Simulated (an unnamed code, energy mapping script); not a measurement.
# GdAg2: J from the energies of magnetic orders, part 2 of 2

Aim: the exchange couplings of GdAg2 from the energies of a few collinear orders, and the ordering temperature that they give.

PBE with U on Gd f by linear response, ortho-atomic projectors; plane waves, U on orthogonalised atomic orbitals unless named otherwise, collinear spin, no spin–orbit coupling.

So far. Step 10 (Parallel start in cell D (9 atoms)): The run ends ferromagnetic. For each magnetic atom its energy differs from the parallel run of the first cell by 0.22 meV, an error that one common reference would have brought in. Step 11 (Uncompensated ++− start in cell D (9 atoms)): The run ends ferrimagnetic, 5.04 meV a magnetic atom below the parallel order of its cell (energies taken at zero occupation width, not the printed F).

**12. Order 9: parallel, cell E of 9 atoms**

This run holds the same structure in another cell (b 7.543 → 3.743 Å, c 7.543 → 14.275 Å, α 76.6 → 97.5°, β 75.6 → 97.5°, γ 75.6 → 90.0°).

input.yaml reads:

```yaml
crystal:
  lattice:
    - [0.0, -3.743, 0.0]
    - [-3.743, 0.0, 0.0]
    - [1.8715, 1.8715, -14.028]
  atoms:
    - { symbol: Gd, position: [0.666666667, 0.666666667, 0.333333333], spin: 7.0 }
    - { symbol: Gd, position: [0.333333333, 0.333333333, 0.666666667], spin: 7.0 }
    - { symbol: Gd, position: [0.0, 0.0, 0.0], spin: 7.0 }
    - { symbol: Ag, position: [0.557666667, 0.557666667, 0.115333333] }
    - { symbol: Ag, position: [0.224333333, 0.224333333, 0.448666667] }
    - { symbol: Ag, position: [0.891, 0.891, 0.782] }
    - { symbol: Ag, position: [0.442333333, 0.442333333, 0.884666667] }
    - { symbol: Ag, position: [0.109, 0.109, 0.218] }
    - { symbol: Ag, position: [0.775666667, 0.775666667, 0.551333333] }
magnetization:
  spin_polarized: true
kpoints:
  mp_grid: { grid: [10, 10, 10] }
hamiltonian:
  xc: pbe
  hubbard:
    sites:
      - { species: Gd, l: f, u_eff: 5.09 }
      - { site: 0, l: f, u_eff: 5.09, starting_ns: [{ spin: up, occupation_matrix: gd1_major }, { spin: down, occupation_matrix: gd1_minor }] }
      - { site: 1, l: f, u_eff: 5.09, starting_ns: [{ spin: up, occupation_matrix: gd1_major }, { spin: down, occupation_matrix: gd1_minor }] }
      - { site: 2, l: f, u_eff: 5.09, starting_ns: [{ spin: up, occupation_matrix: gd1_major }, { spin: down, occupation_matrix: gd1_minor }] }
    projectors: ortho-atomic
    occupation_matrices:
      gd1_major:
        matrix:
          - [0.999, 0.0, 0.0, 0.0, 0.0, 0.0, 0.0]
          - [0.0, 0.999, 0.0, 0.0, 0.0, 0.0, 0.0]
          - [0.0, 0.0, 0.999, 0.0, 0.0, 0.0, 0.0]
          - [0.0, 0.0, 0.0, 0.999, 0.0, 0.0, 0.0]
          - [0.0, 0.0, 0.0, 0.0, 0.999, 0.0, 0.0]
          - [0.0, 0.0, 0.0, 0.0, 0.0, 0.999, 0.0]
          - [0.0, 0.0, 0.0, 0.0, 0.0, 0.0, 0.999]
      gd1_minor:
        matrix:
          - [0.003, 0.0, 0.0, 0.0, 0.0, 0.0, 0.0]
          - [0.0, 0.003, 0.0, 0.0, 0.0, 0.001, 0.0]
          - [0.0, 0.0, 0.003, 0.0, 0.0, 0.0, -0.001]
          - [0.0, 0.0, 0.0, 0.003, 0.0, 0.0, 0.0]
          - [0.0, 0.0, 0.0, 0.0, 0.003, 0.0, 0.0]
          - [0.0, 0.001, 0.0, 0.0, 0.0, 0.003, 0.0]
          - [0.0, 0.0, -0.001, 0.0, 0.0, 0.0, 0.003]
scf:
  occupations: { method: fermi_dirac, width: 0.1 }
output:
  eigenvalues: true
```

Run with:

```console
dft run input.yaml --threads 4 --pin off --max-ram 8192MiB --backend cpu --events-out ev --progress --plain --runs-dir out
```

Wall time 92 s (4 threads of Arm Neoverse V2, shared host); peak memory 3.4 GiB; 6 min of CPU time.

The run ends ferromagnetic. For each magnetic atom its energy differs from the parallel run of the first cell by 1.70 meV, an error that one common reference would have brought in.

**13. Run 10 (uncompensated ++−; cell E, 9 atoms)**

This order reverses 0 of the 4 neighbours at 3.74 Å, 0 of the 4 neighbours at 5.29 Å and 5.33 of the 8 neighbours at 5.37 Å, counted for an average magnetic atom.

input.yaml, as its differences from that of step 12:

```diff
@@ -8,3 +8,3 @@
     - { symbol: Gd, position: [0.333333333, 0.333333333, 0.666666667], spin: 7.0 }
-    - { symbol: Gd, position: [0.0, 0.0, 0.0], spin: 7.0 }
+    - { symbol: Gd, position: [0.0, 0.0, 0.0], spin: -7.0 }
     - { symbol: Ag, position: [0.557666667, 0.557666667, 0.115333333] }
@@ -26,3 +26,3 @@
       - { site: 1, l: f, u_eff: 5.09, starting_ns: [{ spin: up, occupation_matrix: gd1_major }, { spin: down, occupation_matrix: gd1_minor }] }
-      - { site: 2, l: f, u_eff: 5.09, starting_ns: [{ spin: up, occupation_matrix: gd1_major }, { spin: down, occupation_matrix: gd1_minor }] }
+      - { site: 2, l: f, u_eff: 5.09, starting_ns: [{ spin: up, occupation_matrix: gd1_minor }, { spin: down, occupation_matrix: gd1_major }] }
     projectors: ortho-atomic
```

The job ended after 97 s (4 threads; peak memory 3.5 GiB).

The run ends ferrimagnetic, 1.52 meV a magnetic atom above the parallel order of its cell (energies taken at zero occupation width, not the printed F).

**14. From energies to couplings**

Each energy difference is a sum of couplings weighted by the pairs that the order reverses. A few near shells are fitted to the differences by least squares. Energies are those extrapolated to zero occupation width, not the free energies F.

Energies from the parallel order of the same cell:

```csv
order,atoms,energy (meV a magnetic atom),moments (μB),moments kept as typed,"opposed neighbours at 3.74, 5.29, 5.37 Å"
parallel in cell A,6,0.00,7.11,yes,"0, 0, 0"
compensated +− in cell A,6,-4.64,7.13,yes,"2, 4, 4"
parallel in cell B,6,0.00,7.11,yes,"0, 0, 0"
compensated +− in cell B,6,-8.21,7.13,yes,"4, 0, 4"
parallel in cell C,6,0.00,7.11,yes,"0, 0, 0"
compensated +− in cell C,6,0.78,7.11,yes,"0, 0, 8"
parallel in cell D,9,0.00,7.11,yes,"0, 0, 0"
uncompensated ++− in cell D,9,-5.04,7.12 to 7.14,yes,"1.33, 2.67, 5.33"
parallel in cell E,9,0.00,7.11,yes,"0, 0, 0"
uncompensated ++− in cell E,9,1.52,7.11,yes,"0, 0, 5.33"
```

Couplings from the energies, with E = −Σ J e·e over ordered pairs:

```csv
pair,distance (Å),neighbours,J (meV)
Gd–Gd,3.74,4,-1.10
Gd–Gd,5.29,4,-0.106
Gd–Gd,5.37,8,0.0775
Gd–Gd,7.49,4,-0.885
```

Adding the shell at 9.35 Å gives -1.1, -0.28, 0.049, -0.45 and 0.37 meV, an exact solve that tests nothing.

Limits of this fit: near shells that these orders cannot separate enter the values.

**15. Beside the first set of runs**

The first set of orders, under PBE+U (6 eV), took 49 min of CPU time summed over its finished orders (seed run apart), these 48 min, beside 53 min for the response run.

```csv
quantity,this set,first set
"J at 3.74 Å, meV",-1.10,-1.09
"J at 5.29 Å, meV",-0.106,-0.109
"J at 5.37 Å, meV",0.0775,0.0851
"J at 7.49 Å, meV",-0.885,-0.893
```

The coupling that led in the first set goes from -1.09 to -1.10 meV.

**16. Outcome**

```
lowest order tried                                              : compensated +− in cell B
largest fitted value (a combination of shells), Gd–Gd at 3.74 Å : -1.10 meV
```

**Reading.** Of the orders tried, GdAg2 prefers the order “compensated +− in cell B” under PBE+U (5.09 eV, computed), with 4 of 4 neighbours at 3.74 Å, 0 of 4 neighbours at 5.29 Å and 4 of 8 neighbours at 5.37 Å opposed. The coupling at 3.74 Å is 1.0 times that of the first set, at 2.1 times the CPU time. The largest fitted coupling is the Gd–Gd pair at 3.74 Å, antiferromagnetic at -1.1 meV. The orders also reverse pairs at 7.54 and 8.37 Å, which are not fitted, so the fitted values hold their part too. With 5 differences for 4 couplings the fit misses by 0.69 meV at most, which is not small: farther shells, terms beyond the Heisenberg form or the mesh can cause that. In the fitted orders moments change by up to 0.38 % against the parallel run of the same cell, so their size stays put. Every order is gapless on its mesh at this level. In a metal exchange reaches farther, and a short model of fixed moments is less apt. With a near shell that the orders cannot separate, no temperature is given.

[Logs and program files are shortened in this print: banners, set-up blocks, solver, clock and traceback lines can be left out without a mark of their own.]

[Logs are printed without paths, hosts, clocks, repeated set-up lines and the standing remarks that a program may print on its own settings, such as how far it seeks lower states.]

[Hosts, paths, dates, database ids (printed as entryN), source tags and the programs' standing remarks are cut or masked in the printed files.]

[Where a cell is said to come from a database of computed structures, the database is the Materials Project.]
